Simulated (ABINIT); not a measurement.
**A GW run on CsGeCl3 (R3m) in ABINIT, with inputs changed**

What do changed inputs do to GW on CsGeCl3 (R3m)?

Method: LDA and many-body steps on it, plane waves, in ABINIT 10.8.3.

**1. Set-up**

Symmetry: R3m, No. 160, trigonal system. The conventional cell has a = 7.694 Å, b = 7.694 Å, c = 9.535 Å, α = 90.00°, β = 90.00°, γ = 120.00°. Nearest to Cs lie 12 Cl at 3.86 to 3.90 Å. Nearest to Ge lie 3 Cl at 2.37 Å. Nearest to Cl lie 2 Ge at 2.37 to 3.10 Å and 4 Cs at 3.86 to 3.90 Å. Farther neighbours and most contacts between anions are not listed.

Coordinates:

```cif
data_structure
_symmetry_space_group_name_H-M 'R3m:H'
_symmetry_Int_Tables_number 160
_cell_length_a 7.6936
_cell_length_b 7.6936
_cell_length_c 9.5349
_cell_angle_alpha 90.000
_cell_angle_beta 90.000
_cell_angle_gamma 120.000
_cell_volume 488.78
loop_
_atom_site_label
_atom_site_type_symbol
_atom_site_symmetry_multiplicity
_atom_site_Wyckoff_symbol
_atom_site_fract_x
_atom_site_fract_y
_atom_site_fract_z
_atom_site_occupancy
Cs1 Cs 3 a 0.33333 0.66667 0.66507 1
Ge1 Ge 3 a 0.33333 0.66667 0.18220 1
Cl1 Cl 9 b 0.18269 0.36538 0.31402 1
```

The cell and positions are those that the Materials Project relaxed with its own functionals (PBE, PBE+U or r2SCAN), kept fixed. Spin-orbit coupling is left out unless a step names it.

**2. Screening, 2×2×2 mesh, 126 bands, screening to 108.8 eV**

This step: ABINIT 10.8.3; RPA screening on LDA, plane waves, norm-conserving pseudopotentials.

The RPA dielectric matrix is built and inverted for each q.

The input, run.abi:

```
acell 3*1.0 Angstrom
rprim 
  3.846816390705 2.220960478697 3.178300533600
  -3.846816390705 2.220960478697 3.178300533600
  0.000000000000 -4.441920957394 3.178300533600
ntypat 3
znucl 55 32 17
natom 5
typat 1 2 3 3 3
xred 
  0.998403350000 0.998403350000 0.998403350000
  0.515533150000 0.515533150000 0.515533150000
  0.496712670000 0.496712670000 0.948638170000
  0.496712670000 0.948638170000 0.496712670000
  0.948638170000 0.496712670000 0.496712670000
pp_dirpath "pseudos"
pseudos "Cs.upf, Ge.upf, Cl.upf"
ecut 56
ngkpt 2 2 2
nshiftk 1
shiftk 0 0 0
kptopt 1
chksymbreak 0
istwfk *1
occopt 1
irdwfk 1
optdriver 3
nband 126
ecuteps 4
inclvkb 2
awtr 1
symchi 1
indata_prefix "in"
outdata_prefix "out"
tmpdata_prefix "tmp"
```

Started as:

```bash
$ OMP_NUM_THREADS=1 mpirun -n 8 abinit run.abi > log
```

The program printed:

```text
.Version 10.8.3 of ABINIT. v10.8.2 released Aug 2026.

 Symmetries : space group R3 m (#160); Bravais hR (rhombohedral)
[... echo of the input left out ...]
== DATASET  1 ==================================================================
-   mpi_nproc: 8, omp_nthreads: 1 (-1 if OMP is not activated)

--- !DatasetInfo
iteration_state: {dtset: 1, }
dimensions: {natom: 5, nkpt: 4, mband: 126, nsppol: 1, nspinor: 1, nspden: 1, mpw: 22041, }
cutoff_energies: {ecut:  56.0, pawecutdg:  -1.0, }
electrons: {nelect:   5.20000000E+01, charge:   0.00000000E+00, occopt:   1.00000000E+00, tsmear:   1.00000000E-02, }

 SCREENING: Calculation of the susceptibility and dielectric matrices

 Based on a program developped by R.W. Godby, V. Olevano, G. Onida, and L. Reining.
 Incorporated in ABINIT by V. Olevano, G.-M. Rignanese, and M. Torrent.
.Using double precision arithmetic ; gwpc =  8

[... cell and pseudopotentials left out ...]
--------------------------------------------------------------------------------

 ==== K-mesh for the wavefunctions ====
 Number of points in the irreducible wedge :     4
[... list of points left out ...]
 Together with  6 symmetry operations and time-reversal symmetry
 yields     8 points in the full Brillouin Zone.

 ==== Q-mesh for the screening function ====
 Number of points in the irreducible wedge :     4
[... list of points left out ...]
 Together with  6 symmetry operations and time-reversal symmetry
 yields     8 points in the full Brillouin Zone.

 setmesh: FFT mesh size selected  =    45x   45x   45
          total number of points  =        91125

 vcoul_init : cutoff-mode = AUXILIARY_FUNCTION
 q-points for optical limit:   1
     1)      0.000010    0.000020    0.000030

- screening: taking advantage of time-reversal symmetry
- Maximum band index for partially occupied states nbvw = 26
- Remaining bands to be divided among processors   nbcw = 100
- Number of bands treated by each node ~12

 Number of electrons calculated from density =   52.0000; Expected =   52.0000
 average of density, n =  0.047295
 r_s =    1.7154
 omega_plasma =   20.9780 [eV]

 calculating chi0 at frequencies [eV] :
  1    0.000000E+00    0.000000E+00
  2    0.000000E+00    2.097803E+01

--------------------------------------------------------------------------------
  q-point number  1        q = ( 0.000000, 0.000000, 0.000000) [r.l.u.]
--------------------------------------------------------------------------------
[... chi0 elements left out ...]
 For q-point:  0.000010 0.000020 0.000030
  dielectric constant =   5.9581
  dielectric constant without local fields =   7.2278

  Average fulfillment of the sum rule on Im[epsilon] for q-point    1 :     45.28  [%]
[... wings left out ...]
  q-point number  2        q = ( 0.500000, 0.000000, 0.000000) [r.l.u.]
--------------------------------------------------------------------------------
[... chi0 elements left out ...]
  Average fulfillment of the sum rule on Im[epsilon] for q-point    2 :     50.55  [%]

 [... 2 further q-points ...]
```

It took 42 s on 8 MPI ranks of Arm Neoverse V1, shared host; peak memory 4.5 GiB; 5.5 min of CPU time.

This step gave:

```yaml
eps_infinity_with_local_fields_on_this_mesh_along_the_program_s_q_direction: 5.958
the_same_without_local_fields: 7.228
plasma_frequency: 20.98 eV
plane_waves_in_the_screening_matrix: 437
```

Local fields lower ε∞ by 18 %. On a Γ-centred mesh this coarse the value itself is usually too large, while a short band sum pulls it down.

**3. Base**

The self-energy is evaluated for the states that the input lists, and the levels follow from it, in one-shot runs by the linearised quasiparticle equation.

This step: G0W0 on LDA, plane waves, norm-conserving pseudopotentials.

Edit run.abi of step 2 so:

```diff
@@ -26,8 +26,17 @@
 irdwfk 1
-optdriver 3
+optdriver 4
 nband 126
+gwcalctyp 0
+ecutsigx 56
+symsigma 1
+nkptgw 2
+kptgw 
+  0.5000000000 0.5000000000 0.5000000000
+  0.0000000000 0.0000000000 0.0000000000
+bdgw 
+  25 28
+  24 29
 ecuteps 4
-inclvkb 2
-awtr 1
-symchi 1
+irdscr 1
+ppmodel 1
 indata_prefix "in"
```

The program printed:

```text
.Version 10.8.3 of ABINIT. v10.8.2 released Aug 2026.

 Symmetries : space group R3 m (#160); Bravais hR (rhombohedral)
[... echo of the input left out ...]
== DATASET  1 ==================================================================
-   mpi_nproc: 8, omp_nthreads: 1 (-1 if OMP is not activated)

--- !DatasetInfo
iteration_state: {dtset: 1, }
dimensions: {natom: 5, nkpt: 4, mband: 126, nsppol: 1, nspinor: 1, nspden: 1, mpw: 22041, }
cutoff_energies: {ecut:  56.0, pawecutdg:  -1.0, }
electrons: {nelect:   5.20000000E+01, charge:   0.00000000E+00, occopt:   1.00000000E+00, tsmear:   1.00000000E-02, }

 SIGMA: Calculation of the GW corrections

 Based on a program developped by R.W. Godby, V. Olevano, G. Onida, and L. Reining.
 Incorporated in ABINIT by V. Olevano, G.-M. Rignanese, and M. Torrent.
.Using double precision arithmetic ; gwpc =  8

[... cell and pseudopotentials left out ...]
--------------------------------------------------------------------------------

 ==== K-mesh for the wavefunctions ====
 Number of points in the irreducible wedge :     4
[... list of points left out ...]
 Together with  6 symmetry operations and time-reversal symmetry
 yields     8 points in the full Brillouin Zone.

 ==== Q-mesh for screening function ====
 Number of points in the irreducible wedge :     4
[... list of points left out ...]
 Together with  6 symmetry operations and time-reversal symmetry
 yields     8 points in the full Brillouin Zone.

 vcoul_init : cutoff-mode = AUXILIARY_FUNCTION
 q-points for optical limit:   1
     1)      0.000010    0.000020    0.000030
 setmesh: FFT mesh size selected  =    72x   72x   72
          total number of points  =       373248

 Number of electrons calculated from density =   52.0000; Expected =   52.0000
 average of density, n =  0.047295
 r_s =    1.7154
 omega_plasma =   20.9780 [eV]

 === KS Band Gaps ===
  >>>> For spin  1
   Minimum direct gap =   1.9771 [eV], located at k-point      :   0.5000  0.5000  0.5000
   Fundamental gap    =   1.9771 [eV], Top of valence bands at :   0.5000  0.5000  0.5000
                                       Bottom of conduction at :   0.5000  0.5000  0.5000
 SIGMA fundamental parameters:
 PLASMON POLE MODEL  1
 number of plane-waves for SigmaX                22041
 number of plane-waves for SigmaC and W            437
 number of plane-waves for wavefunctions         22041
 number of bands                                   126
 number of independent spin polarizations            1
 number of spinorial components                      1
 number of k-points in IBZ                           4
 number of q-points in IBZ                           4
 number of symmetry operations                       6
 number of k-points in BZ                            8
 number of q-points in BZ                            8
 number of frequencies for dSigma/dE                 9
 frequency step for dSigma/dE [eV]                0.25
 number of omega for Sigma on real axis              0
 max omega for Sigma on real axis  [eV]           0.00
 zcut for avoiding poles [eV]                     0.10

 EPSILON^-1 parameters (SCR file):
 dimension of the eps^-1 matrix on file            437
 dimension of the eps^-1 matrix used               437
 number of plane-waves for wavefunctions         22041
 number of bands                                   126
 number of q-points in IBZ                           4
 number of frequencies                               2
 number of real frequencies                          1
 number of imag frequencies                          1

 matrix elements of self-energy operator (all in [eV])

 Perturbative Calculation

--- !SelfEnergy_ee
iteration_state: {dtset: 1, }
kpoint     : [   0.500,    0.500,    0.500, ]
spin       : 1
KS_gap     :    1.977
QP_gap     :    3.613
Delta_QP_KS:    1.636
data: !SigmaeeData |
     Band     E0 <VxcDFT>   SigX SigC(E0)      Z dSigC/dE  Sig(E)    E-E0       E
       25  -0.190 -14.219 -18.514   3.175   0.773  -0.293 -15.085  -0.867  -1.057
       26   1.959 -14.764 -16.833   1.726   0.790  -0.266 -15.034  -0.271   1.688
       27   3.936 -11.282  -6.604  -2.992   0.810  -0.235  -9.917   1.365   5.301
       28   3.936 -11.282  -6.604  -2.992   0.810  -0.235  -9.917   1.365   5.301

--- !SelfEnergy_ee
iteration_state: {dtset: 1, }
kpoint     : [   0.000,    0.000,    0.000, ]
spin       : 1
KS_gap     :    5.520
QP_gap     :    7.209
Delta_QP_KS:    1.689
data: !SigmaeeData |
     Band     E0 <VxcDFT>   SigX SigC(E0)      Z dSigC/dE  Sig(E)    E-E0       E
       24  -0.526 -14.055 -18.275   3.127   0.774  -0.292 -14.901  -0.846  -1.372
       25  -0.526 -14.055 -18.275   3.127   0.774  -0.292 -14.901  -0.846  -1.372
       26  -0.340 -13.977 -17.781   2.836   0.776  -0.289 -14.728  -0.751  -1.091
       27   5.180  -7.348  -3.022  -3.210   0.840  -0.190  -6.410   0.938   6.118
       28   6.059  -7.267  -2.987  -3.091   0.842  -0.188  -6.266   1.001   7.060
       29   6.059  -7.267  -2.987  -3.091   0.842  -0.188  -6.266   1.001   7.060

== END DATASET(S) ==============================================================
================================================================================

 -outvars: echo values of variables after computation  --------
           etotal      0.0000000000E+00
            nband         126
             nkpt           4
          spgroup         160
 [... the other variables as echoed above ...]

 Calculation completed.
```

Elapsed: 13 s, on 8 MPI ranks; peak memory 3 GiB; 1.7 min of CPU time.

This step gave:

```
G0W0 gap on the points computed              : 3.613 eV
starting gap on the mesh                     : 1.977 eV
k of the valence top                         : 0.5, 0.5, 0.5
k of the conduction bottom                   : 0.5, 0.5, 0.5
Z at the valence top                         : 0.79
Z at the conduction bottom                   : 0.81
least direct G0W0 gap on the computed points : 3.613 eV
```

The gap on the mesh goes from 1.98 eV to 3.61 eV, a correction of +1.64 eV.

**4. No symmetry in the self-energy**

Edit run.abi of step 3 so:

```diff
@@ -30,3 +30,3 @@
 ecutsigx 56
-symsigma 1
+symsigma 0
 nkptgw 2
```

The program printed:

```text
.Version 10.8.3 of ABINIT. v10.8.2 released Aug 2026.

 Symmetries : space group R3 m (#160); Bravais hR (rhombohedral)
[... echo of the input left out ...]
== DATASET  1 ==================================================================
-   mpi_nproc: 8, omp_nthreads: 1 (-1 if OMP is not activated)

--- !DatasetInfo
iteration_state: {dtset: 1, }
dimensions: {natom: 5, nkpt: 4, mband: 126, nsppol: 1, nspinor: 1, nspden: 1, mpw: 22041, }
cutoff_energies: {ecut:  56.0, pawecutdg:  -1.0, }
electrons: {nelect:   5.20000000E+01, charge:   0.00000000E+00, occopt:   1.00000000E+00, tsmear:   1.00000000E-02, }

 SIGMA: Calculation of the GW corrections

 Based on a program developped by R.W. Godby, V. Olevano, G. Onida, and L. Reining.
 Incorporated in ABINIT by V. Olevano, G.-M. Rignanese, and M. Torrent.
.Using double precision arithmetic ; gwpc =  8

[... cell and pseudopotentials left out ...]
--------------------------------------------------------------------------------

 ==== K-mesh for the wavefunctions ====
 Number of points in the irreducible wedge :     4
[... list of points left out ...]
 Together with  6 symmetry operations and time-reversal symmetry
 yields     8 points in the full Brillouin Zone.

 ==== Q-mesh for screening function ====
 Number of points in the irreducible wedge :     4
[... list of points left out ...]
 Together with  6 symmetry operations and time-reversal symmetry
 yields     8 points in the full Brillouin Zone.

 vcoul_init : cutoff-mode = AUXILIARY_FUNCTION
 q-points for optical limit:   1
     1)      0.000010    0.000020    0.000030
 setmesh: FFT mesh size selected  =    72x   72x   72
          total number of points  =       373248

 Number of electrons calculated from density =   52.0000; Expected =   52.0000
[...]
number of omega for Sigma on real axis              0
 max omega for Sigma on real axis  [eV]           0.00
 zcut for avoiding poles [eV]                     0.10

 EPSILON^-1 parameters (SCR file):
 dimension of the eps^-1 matrix on file            437
 dimension of the eps^-1 matrix used               437
 number of plane-waves for wavefunctions         22041
 number of bands                                   126
 number of q-points in IBZ                           4
 number of frequencies                               2
 number of real frequencies                          1
 number of imag frequencies                          1

 matrix elements of self-energy operator (all in [eV])

 Perturbative Calculation

--- !SelfEnergy_ee
iteration_state: {dtset: 1, }
kpoint     : [   0.500,    0.500,    0.500, ]
spin       : 1
KS_gap     :    1.977
QP_gap     :    3.613
Delta_QP_KS:    1.636
data: !SigmaeeData |
     Band     E0 <VxcDFT>   SigX SigC(E0)      Z dSigC/dE  Sig(E)    E-E0       E
       25  -0.190 -14.219 -18.514   3.175   0.773  -0.293 -15.085  -0.867  -1.057
       26   1.959 -14.764 -16.833   1.726   0.790  -0.266 -15.034  -0.271   1.688
       27   3.936 -11.282  -6.604  -2.992   0.810  -0.235  -9.917   1.365   5.301
[...]
--- !SelfEnergy_ee
iteration_state: {dtset: 1, }
kpoint     : [   0.000,    0.000,    0.000, ]
spin       : 1
KS_gap     :    5.520
QP_gap     :    7.209
Delta_QP_KS:    1.689
data: !SigmaeeData |
     Band     E0 <VxcDFT>   SigX SigC(E0)      Z dSigC/dE  Sig(E)    E-E0       E
[...]
28   6.059  -7.267  -2.987  -3.091   0.842  -0.188  -6.266   1.001   7.060
       29   6.059  -7.267  -2.987  -3.091   0.842  -0.188  -6.266   1.001   7.060

== END DATASET(S) ==============================================================
================================================================================

 -outvars: echo values of variables after computation  --------
           etotal      0.0000000000E+00
            nband         126
             nkpt           4
          spgroup         160
 [... the other variables as echoed above ...]

 Calculation completed.
```

Elapsed: 20 s, on 8 MPI ranks; peak memory 2.5 GiB.

This step gave:

```yaml
g0w0_gap_on_the_points_computed: 3.613 eV
starting_gap_on_the_mesh: 1.977 eV
k_of_the_valence_top: 0.5, 0.5, 0.5
k_of_the_conduction_bottom: 0.5, 0.5, 0.5
z_at_the_valence_top: 0.79
z_at_the_conduction_bottom: 0.81
least_direct_g0w0_gap_on_the_computed_points: 3.613 eV
```

Against G0W0 in ABINIT (2×2×2 mesh, 126 bands, screening to 108.8 eV, Godby-Needs plasmon pole), the gap moves by +0.000 eV.

**5. Scissors in G**

Edit run.abi of step 4 so:

```diff
@@ -30,3 +30,3 @@
 ecutsigx 56
-symsigma 0
+symsigma 1
 nkptgw 2
@@ -41,2 +41,3 @@
 ppmodel 1
+mbpt_sciss 1.0 eV
 indata_prefix "in"
```

The program printed:

```text
.Version 10.8.3 of ABINIT. v10.8.2 released Aug 2026.

 Symmetries : space group R3 m (#160); Bravais hR (rhombohedral)
[... echo of the input left out ...]
== DATASET  1 ==================================================================
-   mpi_nproc: 8, omp_nthreads: 1 (-1 if OMP is not activated)

--- !DatasetInfo
iteration_state: {dtset: 1, }
dimensions: {natom: 5, nkpt: 4, mband: 126, nsppol: 1, nspinor: 1, nspden: 1, mpw: 22041, }
cutoff_energies: {ecut:  56.0, pawecutdg:  -1.0, }
electrons: {nelect:   5.20000000E+01, charge:   0.00000000E+00, occopt:   1.00000000E+00, tsmear:   1.00000000E-02, }

 SIGMA: Calculation of the GW corrections

 Based on a program developped by R.W. Godby, V. Olevano, G. Onida, and L. Reining.
 Incorporated in ABINIT by V. Olevano, G.-M. Rignanese, and M. Torrent.
.Using double precision arithmetic ; gwpc =  8

[... cell and pseudopotentials left out ...]
--------------------------------------------------------------------------------

 ==== K-mesh for the wavefunctions ====
 Number of points in the irreducible wedge :     4
[... list of points left out ...]
 Together with  6 symmetry operations and time-reversal symmetry
 yields     8 points in the full Brillouin Zone.

 ==== Q-mesh for screening function ====
 Number of points in the irreducible wedge :     4
[... list of points left out ...]
 Together with  6 symmetry operations and time-reversal symmetry
 yields     8 points in the full Brillouin Zone.

 vcoul_init : cutoff-mode = AUXILIARY_FUNCTION
 q-points for optical limit:   1
     1)      0.000010    0.000020    0.000030
 setmesh: FFT mesh size selected  =    72x   72x   72
          total number of points  =       373248

 Number of electrons calculated from density =   52.0000; Expected =   52.0000
[...]
max omega for Sigma on real axis  [eV]           0.00
 zcut for avoiding poles [eV]                     0.10
 scissor energy [eV]                              1.00

 EPSILON^-1 parameters (SCR file):
 dimension of the eps^-1 matrix on file            437
 dimension of the eps^-1 matrix used               437
 number of plane-waves for wavefunctions         22041
 number of bands                                   126
 number of q-points in IBZ                           4
 number of frequencies                               2
 number of real frequencies                          1
 number of imag frequencies                          1

 matrix elements of self-energy operator (all in [eV])

 Perturbative Calculation

--- !SelfEnergy_ee
iteration_state: {dtset: 1, }
kpoint     : [   0.500,    0.500,    0.500, ]
spin       : 1
KS_gap     :    1.977
QP_gap     :    3.721
Delta_QP_KS:    1.744
data: !SigmaeeData |
     Band     E0 <VxcDFT>   SigX SigC(E0)      Z dSigC/dE  Sig(E)    E-E0       E
       25  -0.190 -14.219 -18.514   3.219   0.775  -0.291 -15.053  -0.834  -1.025
       26   1.959 -14.764 -16.833   1.794   0.793  -0.262 -14.981  -0.218   1.741
       27   3.936 -11.282  -6.604  -3.030   0.812  -0.232  -9.756   1.526   5.462
[...]
--- !SelfEnergy_ee
iteration_state: {dtset: 1, }
kpoint     : [   0.000,    0.000,    0.000, ]
spin       : 1
KS_gap     :    5.520
QP_gap     :    7.322
Delta_QP_KS:    1.802
data: !SigmaeeData |
     Band     E0 <VxcDFT>   SigX SigC(E0)      Z dSigC/dE  Sig(E)    E-E0       E
[...]
28   6.059  -7.267  -2.987  -3.104   0.842  -0.187  -6.118   1.149   7.208
       29   6.059  -7.267  -2.987  -3.104   0.842  -0.187  -6.118   1.149   7.208

== END DATASET(S) ==============================================================
================================================================================

 -outvars: echo values of variables after computation  --------
           etotal      0.0000000000E+00
            nband         126
             nkpt           4
          spgroup         160
 [... the other variables as echoed above ...]

 Calculation completed.
```

Elapsed: 13 s, on 8 MPI ranks; peak memory 3 GiB; 1.7 min of CPU time.

This step gave:

```yaml
g0w0_gap_on_the_points_computed: 3.721 eV
starting_gap_on_the_mesh: 1.977 eV
k_of_the_valence_top: 0.5, 0.5, 0.5
k_of_the_conduction_bottom: 0.5, 0.5, 0.5
z_at_the_valence_top: 0.793
z_at_the_conduction_bottom: 0.812
least_direct_g0w0_gap_on_the_computed_points: 3.721 eV
```

(Part 1 of 2 ends here.)

[Paths, hosts, dates, memory and timing lines, banners, echoed tables and standing remarks are left out of the program output.]

[Logs are printed without paths, hosts, clocks, repeated set-up lines and the standing remarks that a program may print on its own settings, such as how far it seeks lower states.]

[Runs of the session that timed out or met a known fault of the program may be left out.]

[Hosts, paths, dates, database ids (printed as entryN), source tags and the programs' standing remarks are cut or masked in the printed files.]

[G0W0 gaps are taken among the corrected bands and points alone; a level outside them can change the order at an edge.]

[Where the unnamed code stands beside ABINIT at settings called matched, ABINIT's density can come from a denser mesh and the files from another edition; pairs whose starting gaps differed by over 0.03 eV were left out, so agreement reads better than it is.]
